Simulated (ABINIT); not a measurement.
# A GW chain in ABINIT: ZnSe (Stilleite)

Aim: the G0W0 gap of ZnSe (Stilleite) on PBE with spin-orbit coupling, step by step.

Program: ABINIT 10.8.3. Level of theory: PBE and many-body steps on it, plane waves. Results are calculated unless marked as measured.

**What was measured.**

- Gap 2.695 ± 0.003 eV: excitonic gap from free-exciton PL, not corrected for exciton binding; photoluminescence; 300 K; bulk crystal (Bridgman-grown crystal, polished and etched) (“Alloy Disordering Effects on the Thermal Conductivity and Energy Gap Temperature Dependence of Cd1−xZnxSe Ternary Crystals Grown by the Bridgman Method”, 2023, pmc:10253836).

### 1. Starting point

Symmetry: F-43m, No. 216, cubic system. Conventional cell: a = 5.668 Å, b = 5.668 Å, c = 5.668 Å, α = 90.00°, β = 90.00°, γ = 90.00°. Zn has 4 Se at 2.45 Å nearest. Se has 4 Zn at 2.45 Å nearest. Farther neighbours and most contacts between anions are not listed.

The cell and positions come from the Crystallography Open Database and are kept as given unless a step says otherwise.

### 2. Ground state

This step: ABINIT 10.8.3; DFT, PBE with spin-orbit coupling, plane waves, norm-conserving pseudopotentials.

The ground-state density comes first.

The input, run.abi:

```
acell 3*1.0 Angstrom
rprim 
  -0.000000000000 2.833800000000 2.833800000000
  2.833800000000 -0.000000000000 2.833800000000
  2.833800000000 2.833800000000 0.000000000000
ntypat 2
znucl 30 34
natom 2
typat 1 2
xred 
  0.000000000000 0.000000000000 0.000000000000
  0.250000000000 0.250000000000 0.250000000000
pp_dirpath "pseudos"
pseudos "Zn.upf, Se.upf"
ecut 48
nspinor 2
ngkpt 6 6 6
nshiftk 1
shiftk 0 0 0
kptopt 1
chksymbreak 0
nband 54
occopt 1
tolvrs 1e-10
nstep 60
prtwf 0
indata_prefix "in"
outdata_prefix "out"
tmpdata_prefix "tmp"
```

Launch:

```console
> OMP_NUM_THREADS=1 mpirun -n 4 abinit run.abi > log
```

Numbers of over 12 decimals in the logs are rounded to 6 here.

Log:

```text
.Version 10.8.3 of ABINIT. v10.8.2 released Aug 2026.

 Symmetries : space group F-4 3 m (#216); Bravais cF (face-center cubic)
================================================================================
 Values of the parameters that define the memory need of the present run
     intxc =       0    ionmov =       0      iscf =       7    lmnmax =      13
     lnmax =      13     mgfft =      48  mpssoang =       5    mqgrid =    3001
     natom =       2  nloc_mem =       1    nspden =       1   nspinor =       2
    nsppol =       1      nsym =      24    n1xccc =    2501    ntypat =       2
    occopt =       1   xclevel =       2
-    mband =          54        mffmem =           1         mkmem =           4
       mpw =        4910          nfft =      110592          nkpt =          16
================================================================================
  Rough estimation (10% accuracy) of disk space for files :
================================================================================

--------------------------------------------------------------------------------
------------- Echo of variables that govern the present computation ------------
--------------------------------------------------------------------------------
 -outvars: echo values of preprocessed input variables --------
            acell      1.8897261259E+00  1.8897261259E+00  1.8897261259E+00 Bohr

      chksymbreak           0
             ecut      4.80000000E+01 Hartree
-          fftalg         312

              ixc     -101130
              kpt      0.00000000E+00  0.00000000E+00  0.00000000E+00
                       1.66666667E-01  0.00000000E+00  0.00000000E+00
                       3.33333333E-01  0.00000000E+00  0.00000000E+00
                       5.00000000E-01  0.00000000E+00  0.00000000E+00
                       1.66666667E-01  1.66666667E-01  0.00000000E+00
                       3.33333333E-01  1.66666667E-01  0.00000000E+00
                       5.00000000E-01  1.66666667E-01  0.00000000E+00
                      -3.33333333E-01  1.66666667E-01  0.00000000E+00
                      -1.66666667E-01  1.66666667E-01  0.00000000E+00
   [... 5 further rows ...]
                      -3.33333333E-01  3.33333333E-01  1.66666667E-01
                      -3.33333333E-01  5.00000000E-01  1.66666667E-01
         kptrlatt        6    0    0      0    6    0      0    0    6
          kptrlen      4.54395803E+01
P           mkmem           4
            natom           2
            nband          54
            ngfft          48      48      48
             nkpt          16
          nspinor           2
            nstep          60
             nsym          24
           ntypat           2
              occ      1.000000  1.000000  1.000000  1.000000  1.000000  1.000000
                       1.000000  1.000000  1.000000  1.000000  1.000000  1.000000
                       1.000000  1.000000  1.000000  1.000000  1.000000  1.000000
                       1.000000  1.000000  1.000000  1.000000  1.000000  1.000000
                       1.000000  1.000000  1.000000  1.000000  1.000000  1.000000
                       1.000000  1.000000  1.000000  1.000000  1.000000  1.000000
                       1.000000  1.000000  1.000000  1.000000  1.000000  1.000000
                       1.000000  1.000000  0.000000  0.000000  0.000000  0.000000
                       0.000000  0.000000  0.000000  0.000000  0.000000  0.000000
            prtwf           0
            rprim     -0.0000000000E+00  2.8338000000E+00  2.8338000000E+00
[...]
spgroup         216

           tolvrs      1.00000000E-10

             xred      0.0000000000E+00  0.0000000000E+00  0.0000000000E+00
[...]
znucl       30.00000   34.00000

================================================================================

 chkinp: Checking input parameters for consistency.

================================================================================
== DATASET  1 ==================================================================
-   mpi_nproc: 4, omp_nthreads: 1 (-1 if OMP is not activated)

--- !DatasetInfo
iteration_state: {dtset: 1, }
dimensions: {natom: 2, nkpt: 16, mband: 54, nsppol: 1, nspinor: 2, nspden: 1, mpw: 4910, }
cutoff_energies: {ecut:  48.0, pawecutdg:  -1.0, }
electrons: {nelect:   4.40000000E+01, charge:   0.00000000E+00, occopt:   1.00000000E+00, tsmear:   1.00000000E-02, }

 Real(R)+Recip(G) space primitive vectors, cartesian coordinates (Bohr,Bohr^-1):
 R(1)=  0.0000000  5.3551059  5.3551059  G(1)= -0.0933688  0.0933688  0.0933688
 R(2)=  5.3551059  0.0000000  5.3551059  G(2)=  0.0933688 -0.0933688  0.0933688
 R(3)=  5.3551059  5.3551059  0.0000000  G(3)=  0.0933688  0.0933688 -0.0933688
 Unit cell volume ucvol=  3.0713845E+02 bohr^3
 Angles (23,13,12)=  6.00000000E+01  6.00000000E+01  6.00000000E+01 degrees

 getcut: wavevector=  0.0000  0.0000  0.0000  ngfft=  48  48  48
         ecut(hartree)=     48.000   => boxcut(ratio)=   2.03223

--- Pseudopotential description ------------------------------------------------
- Zn Generated using ONCVPSP code by D. R. Hamann
- 30.00000  20.00000  180423                  znucl, zion, pspdat
12 -101130 2 -1 1326                          pspcod,pspxc,lmax,lloc,mmax
[...]
================================================================================

--- !BeginCycle
iteration_state: {dtset: 1, }
solver: {iscf: 7, nstep: 60, nline: 4, wfoptalg: 0, }
tolerances: {tolvrs: 1.00E-10, }

     iter   Etot(hartree)      deltaE(h)  residm     vres2
 ETOT  1  -544.52930919040    -5.445E+02 1.587E+00 5.340E+03
 ETOT  2  -546.21288115979    -1.684E+00 3.867E-02 8.842E+03
 ETOT  3  -547.14805691661    -9.352E-01 2.009E-02 1.239E+03
 ETOT  4  -547.23157645598    -8.352E-02 3.127E-03 4.863E+02
 ETOT  5  -547.27609048494    -4.451E-02 2.309E-03 8.337E+01
 ETOT  6  -547.28516814685    -9.078E-03 7.425E-04 3.440E+00
 ETOT  7  -547.28544646314    -2.783E-04 1.647E-04 7.829E-01
 ETOT  8  -547.28553220720    -8.574E-05 3.753E-05 6.742E-02
 ETOT  9  -547.28553971160    -7.504E-06 9.693E-06 8.139E-03
 ETOT 10  -547.28554073336    -1.022E-06 2.409E-06 2.973E-06
 ETOT 11  -547.28554073421    -8.492E-10 1.130E-06 7.014E-08
 ETOT 12  -547.28554073420     1.285E-11 5.042E-07 1.618E-09
 ETOT 13  -547.28554073422    -2.717E-11 4.033E-07 1.595E-10
 ETOT 14  -547.28554073419     3.320E-11 3.336E-07 5.596E-12

 At SCF step   14       vres2   =  5.60E-12 < tolvrs=  1.00E-10 =>converged.

 Cartesian components of stress tensor (hartree/bohr^3)
  sigma(1 1)= -3.46671585E-05  sigma(3 2)=  0.00000000E+00
  sigma(2 2)= -3.46671585E-05  sigma(3 1)=  0.00000000E+00
  sigma(3 3)= -3.46671585E-05  sigma(2 1)=  0.00000000E+00

--- !ResultsGS
iteration_state: {dtset: 1, }
comment   : Summary of ground state results
lattice_vectors:
- [ -0.0000000,   5.3551059,   5.3551059, ]
- [  5.3551059,  -0.0000000,   5.3551059, ]
- [  5.3551059,   5.3551059,   0.0000000, ]
lattice_lengths: [   7.57326,    7.57326,    7.57326, ]
lattice_angles: [ 60.000,  60.000,  60.000, ] # degrees, (23, 13, 12)
lattice_volume:   3.0713845E+02
convergence: {deltae:  3.320E-11, res2:  5.596E-12, residm:  3.336E-07, diffor: null, }
etotal    :  -5.47285541E+02
entropy   :   0.00000000E+00
fermie    :   1.57803722E-01
cartesian_stress_tensor: # hartree/bohr^3
- [ -3.46671585E-05,   0.00000000E+00,   0.00000000E+00, ]
- [  0.00000000E+00,  -3.46671585E-05,   0.00000000E+00, ]
- [  0.00000000E+00,   0.00000000E+00,  -3.46671585E-05, ]
pressure_GPa:   1.0199E+00
xred      :
- [  0.0000E+00,   0.0000E+00,   0.0000E+00, Zn]
- [  2.5000E-01,   2.5000E-01,   2.5000E-01, Se]
cartesian_forces: # hartree/bohr
- [ -1.31811805E-23,  -1.31811805E-23,   3.95435415E-23, ]
- [  1.31811805E-23,   1.31811805E-23,  -3.95435415E-23, ]
force_length_stats: {min:   4.37170300E-23, max:   4.37170300E-23, mean:   4.37170300E-23, }

 Integrated electronic density in atomic spheres:
 ------------------------------------------------
 Atom  Sphere_radius  Integrated_density
    1        2.00000         18.11001743
    2        2.00000         21.26014267
================================================================================

 ----iterations are completed or convergence reached----

 Mean square residual over all n,k,spin=   41.102E-11; max=  33.360E-08
 reduced coordinates (array xred) for    2 atoms
       0.000000000000      0.000000000000      0.000000000000
       0.250000000000      0.250000000000      0.250000000000
 rms dE/dt=  1.9965E-22; max dE/dt=  2.8234E-22; dE/dt below (all hartree)
    1      -0.000000000000     -0.000000000000      0.000000000000
    2       0.000000000000      0.000000000000     -0.000000000000

 cartesian coordinates (angstrom) at end:
    1      0.000000     0.000000     0.000000
    2      1.416900     1.416900     1.416900

 cartesian forces (hartree/bohr) at end:
    1     -0.000000    -0.000000     0.000000
    2      0.000000     0.000000    -0.000000
 frms,max,avg= 2.5240039E-23 3.9543542E-23   0.000E+00  0.000E+00  0.000E+00 h/b

 cartesian forces (eV/Angstrom) at end:
    1     -0.000000    -0.000000     0.000000
    2      0.000000     0.000000    -0.000000
 frms,max,avg= 1.2978950E-21 2.0334107E-21   0.000E+00  0.000E+00  0.000E+00 e/A
 length scales=  1.889726125908  1.889726125908  1.889726125908 bohr
              =  1.000000000000  1.000000000000  1.000000000000 angstroms
 prteigrs : about to open file out_EIG
 Fermi (or HOMO) energy (hartree) =   0.15780   Average Vxc (hartree)=  -0.36198
 Eigenvalues (hartree) for nkpt=  16  k points:
 kpt#   1, nband= 54, wtk=  0.00463, kpt=  0.0000  0.0000  0.0000 (reduced coord)
  -7.45970   -7.45970   -5.38209   -5.38209   -5.16631   -5.16631   -5.16631   -5.16631
  -4.44815   -4.44815   -2.83991   -2.83991   -2.72728   -2.72728   -2.72728   -2.72728
  -1.58842   -1.58842   -1.58841   -1.58841   -1.55563   -1.55563   -1.55554   -1.55554
  -1.55554   -1.55554   -0.33402   -0.33402   -0.09144   -0.09144   -0.09144   -0.09144
  -0.08332   -0.08332   -0.07171   -0.07171   -0.07171   -0.07171    0.14379    0.14379
   0.15780    0.15780    0.15780    0.15780    0.20059    0.20059    0.36316    0.36316
   0.36853    0.36853    0.36853    0.36853    0.51819    0.51819
 prteigrs : prtvol=0 or 1, do not print more k-points.

--- !EnergyTerms
iteration_state     : {dtset: 1, }
comment             : Components of total free energy in Hartree
kinetic             :  2.38629530834146E+02
hartree             :  2.29115451429400E+02
xc                  : -5.13246954119298E+01
Ewald energy        : -2.44845014170202E+02
psp_core            :  7.46211164131893E+00
local_psp           : -5.91591668488962E+02
non_local_psp       : -1.34731256567962E+02
total_energy        : -5.47285540734190E+02
total_energy_eV     : -1.48923982357586E+04
band_energy         : -8.85422558800727E+01

 Cartesian components of stress tensor (hartree/bohr^3)
  sigma(1 1)= -3.46671585E-05  sigma(3 2)=  0.00000000E+00
  sigma(2 2)= -3.46671585E-05  sigma(3 1)=  0.00000000E+00
  sigma(3 3)= -3.46671585E-05  sigma(2 1)=  0.00000000E+00

-Cartesian components of stress tensor (GPa)         [Pressure=  1.0199E+00 GPa]
- sigma(1 1)= -1.01994302E+00  sigma(3 2)=  0.00000000E+00
- sigma(2 2)= -1.01994302E+00  sigma(3 1)=  0.00000000E+00
- sigma(3 3)= -1.01994302E+00  sigma(2 1)=  0.00000000E+00

== END DATASET(S) ==============================================================
================================================================================

 -outvars: echo values of variables after computation  --------
           etotal     -5.4728554073E+02
            nband          54
             nkpt          16
          spgroup         216
 [... the other variables as echoed above ...]

 Calculation completed.
```

It took 2 min on 4 MPI ranks of Arm Neoverse V2, shared host; peak memory 0.5 GiB; 8.1 min of CPU time.

This step gave:

* total energy: -14892.3982 eV
* gap: 1.164 eV
* k of the valence top: 0, 0, 0
* k of the conduction bottom: 0, 0, 0
* least direct gap: 1.164 eV
* pressure: 1.020 GPa

The gap is direct, at Γ.

The cutoff was set for levels, not for stress, so the pressure can be off by some GPa.

[end of part 1 of 3]

[Paths, hosts, dates, memory and timing lines, banners, echoed tables and standing remarks are left out of the program output.]

[Logs are printed without paths, hosts, clocks, repeated set-up lines and the standing remarks that a program may print on its own settings, such as how far it seeks lower states.]

[Runs of the session that timed out or met a known fault of the program may be left out.]

[Hosts, paths, dates, database ids (printed as entryN), source tags and the programs' standing remarks are cut or masked in the printed files.]

[G0W0 gaps are taken among the corrected bands and points alone; a level outside them can change the order at an edge.]

[Where the unnamed code stands beside ABINIT at settings called matched, ABINIT's density can come from a denser mesh and the files from another edition; pairs whose starting gaps differed by over 0.03 eV were left out, so agreement reads better than it is.]
